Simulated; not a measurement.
# Band gap of NaTaO3 (Pnma) from density functionals to GW, part 2 of 2

Wanted: a ladder of band gaps for NaTaO3 (Pnma), from density functionals to G0W0.

Density functionals, hybrids and G0W0, plane waves, PAW. Known limits of the many-body steps: finite bands, screening cutoff and k mesh; no spin-orbit coupling in G0W0.

So far. Step 4 (HSE06 on the 4×2×4 mesh): Over mesh and listed points the gap is 4.126 eV, direct, at k = Γ. HSE06 against LDA: 4.126 − 2.591 = +1.535 eV. The runs also differ in mesh (4×4×4 and 4×2×4), so how much of this comes from the functional alone is not known. Step 5 (HSE06+SOC on the 4×2×4 mesh): Over mesh and listed points the gap is 4.018 eV, direct, at k = Γ.

### 6. G0W0@LDA, 4×2×4 mesh, 2919 empty bands, screening to 310 eV, hard PAW files

G0W0 replaces the xc potential by a self-energy built once from the orbitals of the start. Levels are corrected in the window of bands that the input names, at points of the mesh.

This step: G0W0 on LDA, plane waves, PAW.

Input file input.yaml:

```yaml
crystal:
  lattice:
    - [5.5212, 0.0, 0.0]
    - [0.0, 7.789, 0.0]
    - [0.0, 0.0, 5.4768]
  atoms:
    - { symbol: Na, position: [0.518, 0.25, 0.0023] }
    - { symbol: Na, position: [0.482, 0.75, 0.9977] }
    - { symbol: Na, position: [0.982, 0.75, 0.5023] }
    - { symbol: Na, position: [0.018, 0.25, 0.4977] }
    - { symbol: Ta, position: [0.0, 0.0, 0.0] }
    - { symbol: Ta, position: [0.0, 0.5, 0.0] }
    - { symbol: Ta, position: [0.5, 0.0, 0.5] }
    - { symbol: Ta, position: [0.5, 0.5, 0.5] }
    - { symbol: O, position: [0.9899, 0.25, 0.9384] }
    - { symbol: O, position: [0.0101, 0.75, 0.0616] }
    - { symbol: O, position: [0.5101, 0.75, 0.4384] }
    - { symbol: O, position: [0.4899, 0.25, 0.5616] }
    - { symbol: O, position: [0.2845, 0.031, 0.2143] }
    - { symbol: O, position: [0.7155, 0.531, 0.7857] }
    - { symbol: O, position: [0.2155, 0.969, 0.7143] }
    - { symbol: O, position: [0.7845, 0.469, 0.2857] }
    - { symbol: O, position: [0.7155, 0.969, 0.7857] }
    - { symbol: O, position: [0.2845, 0.469, 0.2143] }
    - { symbol: O, position: [0.7845, 0.031, 0.2857] }
    - { symbol: O, position: [0.2155, 0.531, 0.7143] }
kpoints:
  mp_grid: { grid: [4, 2, 4] }
hamiltonian:
  xc: lda
  pseudopotentials: { kind: paw, source: dft }
scf:
  occupations: { method: fixed }
gw:
  n_empty_bands: 2919
  ecut_chi: 310.0
  qp_bands: [v4, c4]
  qp_kpoints: band_edges
  screening: { model: contour_deformation }
```

Launch:

```
$ dft run input.yaml --threads 16 --pin off --max-ram 82944MiB --backend cuda --events-out ev --progress --plain --runs-dir out --devices 1 --max-vram 78GiB
```

Numbers of over 12 decimals in the logs are rounded to 6 here.

Output:

```text
GPUs: using 1 of 1 available (devices: 1).
[...]
Crystal: 20 atoms, lattice volume = 235.528 Å³
Basis set: ecut = 930 eV, 15219 PW (Γ)
Bands: 130, of which v1, the nominal top of the filled ones, is band 108 counted from 1 (107 counted from 0)
Symmetry: 8 space group operations
[...]
k-points: 18 of 32
[...]
11   110     12.8913   -14.3181    -5.1085   -20.2702  0.7667    13.7473    13.7350  root
    11   111     12.8950   -14.3368    -5.0519   -20.2256  0.7671    13.7439    13.7319  root
[...]
17   109     12.6983   -14.5971    -4.9412   -20.3640  0.7679    13.5349    13.5239  root
    17   110     12.6983   -14.5971    -4.9412   -20.3640  0.7679    13.5349    13.5239  root
    17   111     12.6983   -14.5971    -4.9412   -20.3640  0.7679    13.5349    13.5239  root
    17   112     12.6983   -14.5971    -4.9412   -20.3640  0.7679    13.5349    13.5239  root
[key lines of the parts left out:]
SCF converged after 11 iterations
```

Wall time 8.9 min (1 × NVIDIA GB200 (shared by 2 runs) with 16 threads of Arm Neoverse V2, shared host); peak memory 37 GiB.

Numbers from this step:

| Quantity | Value |
| --- | --- |
| bands summed | 3027 |
| RPA ε∞ on this mesh (eigenvalues) | 5.205, 5.300, 5.435 |
| plane waves in the screening matrix | 2911 |
| G0W0 gap over the corrected points | 4.238 eV |
| k of the valence top | 0, 0, 0 |
| k of the conduction bottom | 0, 0, 0 |
| starting gap on the mesh | 2.592 eV |
| Z at the valence top | 0.7237 |
| Z at the conduction bottom | 0.7918 |
| least direct G0W0 gap over the corrected points | 4.238 eV |

Over all 18 irreducible mesh points the G0W0 gap is 4.238 eV, direct, at k = Γ. The LDA gap of this run on the mesh is 2.592 eV. The two states that bound the G0W0 gap lie that far apart at the start, so the correction of the gap is 4.238 − 2.592 = +1.646 eV.

### 7. All levels together

Each gap is the least one over the points named; times are wall times on shared hosts, not benchmarks. A G0W0 time includes the run's own self-consistent start. Runs with listed points see these and the mesh alone, so an edge that moves elsewhere is missed. Rows marked * are further runs, not shown as steps, whose inputs differ from the G0W0 step on the same start in the columns given; solver thresholds can differ too.

```
    level   mesh       files, cutoff  bands summed, screening                          points  gap (eV)  valence top  conduction bottom  least direct gap (eV)     time
      LDA  4×4×4  soft_2 PAW, 420 eV                        -                   mesh and path     2.591            Γ                  Γ                  2.591      2 s
  LDA+SOC  4×4×4  soft_2 PAW, 420 eV                        -          mesh and listed points     2.473            Γ                  Γ                  2.473    4.7 s
    HSE06  4×2×4  soft_2 PAW, 420 eV                        -          mesh and listed points     4.126            Γ                  Γ                  4.126     18 s
HSE06+SOC  4×2×4  soft_2 PAW, 420 eV                        -          mesh and listed points     4.018            Γ                  Γ                  4.018  1.7 min
G0W0@LDA*  4×2×4    hard PAW, 930 eV              811, 120 eV  all 18 irreducible mesh points     4.045            Γ                  Γ                  4.045     71 s
G0W0@LDA*  4×2×4    hard PAW, 930 eV             1620, 200 eV  all 18 irreducible mesh points     4.154            Γ                  Γ                  4.154  2.9 min
 G0W0@LDA  4×2×4    hard PAW, 930 eV             3027, 310 eV  all 18 irreducible mesh points     4.238            Γ                  Γ                  4.238  8.9 min
G0W0@LDA*  4×4×4    hard PAW, 930 eV              811, 120 eV  all 27 irreducible mesh points     4.054            Γ                  Γ                  4.054  2.7 min
```

### 8. Results

| Quantity | Value |
| --- | --- |
| LDA, over mesh and path | 2.591 eV |
| LDA+SOC, over mesh and listed points | 2.473 eV |
| HSE06, over mesh and listed points | 4.126 eV |
| HSE06+SOC, over mesh and listed points | 4.018 eV |
| G0W0@LDA (3027 bands, 4×2×4), over all 18 irreducible mesh points | 4.238 eV |
| known limits | finite bands, screening cutoff and k mesh; no spin-orbit coupling in G0W0 |

**Reading.** The rows run from 2.473 eV (LDA+SOC) to 4.238 eV (G0W0@LDA (3027 bands, 4×2×4)). They differ in mesh, files, plane-wave cutoff, bands and screening cutoff of G0W0 and the points over which the gap was sought as well as in level, so only pairs that share these are like for like. LDA+SOC against LDA: 2.473 − 2.591 = −0.118 eV, with the same mesh, set of files (read in its fully relativistic form for the spin-orbit run) and cutoff, and both edges at the same k points. The spin-orbit run sees mesh and listed points alone, so its gap is an upper bound: the coupling can move an edge off these points, and the change over the zone, its sign included where it is small, is not known. HSE06+SOC against HSE06: 4.018 − 4.126 = −0.108 eV, with the same mesh, set of files (read in its fully relativistic form for the spin-orbit run) and cutoff, and both edges at the same k points. The spin-orbit run sees mesh and listed points alone, so its gap is an upper bound: the coupling can move an edge off these points, and the change over the zone, its sign included where it is small, is not known. G0W0@LDA (3027 bands, 4×2×4) moves the gap of its own start on the mesh by 4.238 − 2.592 = +1.646 eV, between the same two levels. Both edges that LDA shows over mesh and path lie at k points where levels were corrected. Levels at other points were not corrected, so a lower G0W0 gap elsewhere in the zone is not ruled out. What spin-orbit coupling does to the G0W0 levels was not computed, so no sum with the G0W0 gap is formed. For G0W0@LDA: from 811 bands and 120 eV to 3027 bands and 310 eV the gap moves by 4.238 − 4.045 = +0.193 eV (rung by rung 4.045, 4.154, 4.238 eV); bands and screening cutoff rise together, so their parts are not told apart. A line in one over the bands through the two highest rungs gives 4.238 + (4.238 − 4.154) × 1620 / (3027 − 1620) = 4.335 eV, and through the pair below 4.154 + (4.154 − 4.045) × 811 / (1620 − 811) = 4.263 eV. The two differ by 0.072 eV, not under the 0.030 eV asked, so the law does not hold well over these rungs and the limit is not known. With the 4×4×4 mesh in place of the 4×2×4 mesh and all else as in the G0W0@LDA row with 811 bands, the gap differs by 4.054 − 4.045 = +0.009 eV, and that of the start by 2.598 − 2.592 = +0.006 eV. The G0W0 runs are scalar-relativistic. G0W0 is shown with one set of atomic data (hard PAW), so the error from the files is not known here. Failed or unusable runs of this series, left out of the table: G0W0@HSE06 (4×2×4 mesh, hard PAW files, 930 eV, 1512 empty bands) reached its time limit after 16 min; G0W0@PBE0 (4×2×4 mesh, hard PAW files, 930 eV, 1512 empty bands) reached its time limit after 12 min.

[Paths, hosts, dates, memory and timing lines, banners, echoed tables and standing remarks are left out of the program output.]

[Logs are printed without paths, hosts, clocks, repeated set-up lines and the standing remarks that a program may print on its own settings, such as how far it seeks lower states.]

[Runs of the session that timed out or met a known fault of the program may be left out.]

[Cells called generated may have been cut or substituted from an entry of the Crystallography Open Database or the Materials Project.]

[Hosts, paths, dates, database ids (printed as entryN), source tags and the programs' standing remarks are cut or masked in the printed files.]

[Where an RPA ε∞ is given, it is that of the G0W0 mesh and is not shown converged in it. Names of k-points follow the symmetry that the program found, which can be lower than the space group named. Band edges on a path are those of the sampled points; other points can move an edge, and change direct to indirect where valleys lie close.]

[Hybrid gaps are those of their k-mesh and are not shown converged in it.]
